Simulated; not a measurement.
## Preparing NbPO5 (P4/n) as a host crystal

Aim: the runs on the perfect crystal NbPO5 (P4/n) that a defect calculation needs first.

Method: plane-wave PAW DFT, PBEsol; single point of the host's primitive cell on a dense mesh, in the first sound run; inputs show where later runs differ.

Report form: the programs' logs are mostly left out.

### Step 1. Starting point

It takes space group P4/nmm (No. 129, tetragonal). The conventional cell has a = 6.448 Å, b = 6.448 Å, c = 4.072 Å, α = 90.00°, β = 90.00°, γ = 90.00°. Nb has 5 O at 1.77 to 1.98 Å nearest. Nearest to P lie 4 O at 1.54 Å. Nearest to O lie 1 Nb at 1.77 Å. O has 1 P at 1.54 Å and 1 Nb at 1.98 Å nearest. Farther neighbours and most contacts between anions are not listed. That group holds within 0.01 Å; judged at 0.001 Å it is P4/n (No. 85).

### Step 2. Primitive cell on a dense mesh

A dense mesh gives the host's converged energy, against which the supercell's sampling is tested.

dense/input.yaml

```yaml
crystal:
  lattice:
    - [6.4484897005, 0.0, 0.0]
    - [0.0, 6.4484897005, 0.0]
    - [0.0, 0.0, 4.0720902235]
  atoms:
    - { symbol: Nb, position: [0.5, 0.0, 0.221429405] }
    - { symbol: Nb, position: [0.0, 0.5, 0.778570595] }
    - { symbol: P, position: [0.5, 0.5, 0.5] }
    - { symbol: P, position: [0.0, 0.0, 0.5] }
    - { symbol: O, position: [0.5, 0.0, 0.7870080885] }
    - { symbol: O, position: [0.0, 0.5, 0.2129919115] }
    - { symbol: O, position: [0.0002760645, 0.8049154129, 0.716345768] }
    - { symbol: O, position: [0.9997239355, 0.1950845871, 0.716345768] }
    - { symbol: O, position: [0.6950845871, 0.5002760645, 0.716345768] }
    - { symbol: O, position: [0.3049154129, 0.4997239355, 0.716345768] }
    - { symbol: O, position: [0.4997239355, 0.6950845871, 0.283654232] }
    - { symbol: O, position: [0.5002760645, 0.3049154129, 0.283654232] }
    - { symbol: O, position: [0.8049154129, 0.9997239355, 0.283654232] }
    - { symbol: O, position: [0.1950845871, 0.0002760645, 0.283654232] }
basis:
  ecutwfc: 420
  xc_grid: 2
hamiltonian:
  xc: pbesol
kpoints:
  mp_grid: { grid: [5, 5, 7] }
scf:
  occupations: { method: fermi_dirac, width: 0.01 }
  max_iter: 80
```

Started as:

```console
$ dft run input.yaml --threads 4 --pin off --max-ram 7536MiB --backend cpu --events-out ev --progress --plain --runs-dir out
```

Run time: 3.4 s. Hardware: 4 threads of Intel Xeon Platinum 8488C (Sapphire Rapids), shared host; peak memory 0.72 GiB; 12 s of CPU time.

### Step 3. Self-consistent run

This step: plane-wave PAW DFT, PBEsol; single point of the defect-free supercell, a test of its k-points.

System of this step: NbPO5 (P4/n). The cell holds 84 atoms: 12 Nb, 12 P and 60 O. Cell: a = 9.120 Å, b = 9.120 Å, c = 12.216 Å, α = 90.0°, β = 90.0°, γ = 90.0°.

pristine.sampling/input.yaml

```yaml
crystal:
  lattice:
    - [6.4484897005, 6.4484897005, 0.0]
    - [-6.4484897005, 6.4484897005, 0.0]
    - [0.0, 0.0, 12.2162706704]
  atoms:
    - { symbol: Nb, position: [0.25, 0.75, 0.0738098017] }
    - { symbol: Nb, position: [0.75, 0.25, 0.0738098017] }
    - { symbol: Nb, position: [0.25, 0.25, 0.2595235317] }
    - { symbol: Nb, position: [0.75, 0.75, 0.2595235317] }
    - { symbol: P, position: [0.0, 0.5, 0.1666666667] }
    - { symbol: P, position: [0.5, 0.0, 0.1666666667] }
    - { symbol: P, position: [0.0, 0.0, 0.1666666667] }
    - { symbol: P, position: [0.5, 0.5, 0.1666666667] }
[... 72 atom lines left out ...]
    - { symbol: O, position: [0.4023196742, 0.5974042613, 0.7612180773] }
    - { symbol: O, position: [0.9023196742, 0.0974042613, 0.7612180773] }
    - { symbol: O, position: [0.0976803258, 0.9025957387, 0.7612180773] }
    - { symbol: O, position: [0.5976803258, 0.4025957387, 0.7612180773] }
basis:
  ecutwfc: 420
  xc_grid: 2
hamiltonian:
  xc: pbesol
kpoints:
  mp_grid: { grid: [1, 1, 1] }
scf:
  occupations: { method: fermi_dirac, width: 0.01 }
  max_iter: 80
```

Elapsed: 5.7 s, on 4 threads; peak memory 1.4 GiB; 20 s of CPU time.

Numbers from this step:

```
energy over dense mesh : 0.01097 eV/atom
```

### Step 4. Defect free supercell relaxed from its symmetric sites

This cell, the one that will hold the defects, is built from the relaxed host. Its coarser k-points can move the atoms a little, so it is relaxed from the symmetric sites, as the reference for the test of stability.

This step: plane-wave PAW DFT, PBEsol; relaxation of the defect-free supercell from its symmetric sites.

pristine.symmetric/input.yaml, as its differences from pristine.sampling/input.yaml of step 3:

```diff
@@ -100 +100,12 @@
   max_iter: 80
+output:
+  forces: true
+relax:
+  f_tol: 0.01
+  max_steps: 60
+  escape_saddle: false
+checkpoint:
+  write: "../pristine.symmetric.run"
+  compress: false
+  write_wavefunctions: false
+  write_every: 100000
```

Wall time 19 s (4 threads); peak memory 1.4 GiB.

Hardly anything moved in the relaxation; the energy changed by under 0.2 meV an atom.

### Step 5. Defect free supercell relaxed from displaced atoms

This step: plane-wave PAW DFT, PBEsol; relaxation of the defect-free supercell from random displacements, a test of the host's stability.

pristine.rattled/input.yaml, as its differences from pristine.symmetric/input.yaml of step 4:

```diff
@@ -104,6 +104,6 @@
   f_tol: 0.01
-  max_steps: 60
-  escape_saddle: false
+  max_steps: 120
+  random_displacement: { amplitude: 0.08, seed: 57 }
 checkpoint:
-  write: "../pristine.symmetric.run"
+  write: "../pristine.rattled.run"
   compress: false
```

Wall time 32 s (4 threads); peak memory 1.4 GiB.

Step by step:

```csv
step,energy less that of the first step (eV),largest force component (eV/Å)
1,0.0000,7.6745
2,-5.4973,3.4523
3,-7.4650,0.1613
4,-7.4933,0.0138
5,-7.4937,0.0016
```

The relaxation ends 89 meV an atom lower than the displaced start, with a largest force component of 0.0016 eV/Å.

### Step 6. Results

* supercell relaxed in its symmetry less the displaced and relaxed one: 0.000 eV
* energy an atom at the zone centre alone less that on the dense mesh: 0.011 eV

Step 5: The energy fell by 7.494 eV from the randomly displaced start; the atoms end within 0.005 Å of the sites as typed, once the mean shift is taken out. The displaced cell ends within 0.01 eV of the symmetric one relaxed in its symmetry, so no lower structure shows in this supercell. All at zero temperature.

[Logs are printed without paths, hosts, clocks, repeated set-up lines and the standing remarks that a program may print on its own settings, such as how far it seeks lower states.]

[Hosts, paths, dates, database ids (printed as entryN), source tags and the programs' standing remarks are cut or masked in the printed files.]

[Runs of the host that timed out are not shown.]

[For some hosts the program warned that the k-mesh of the response run may be too coarse for force constants and the static dielectric constant; such warnings are not always shown.]
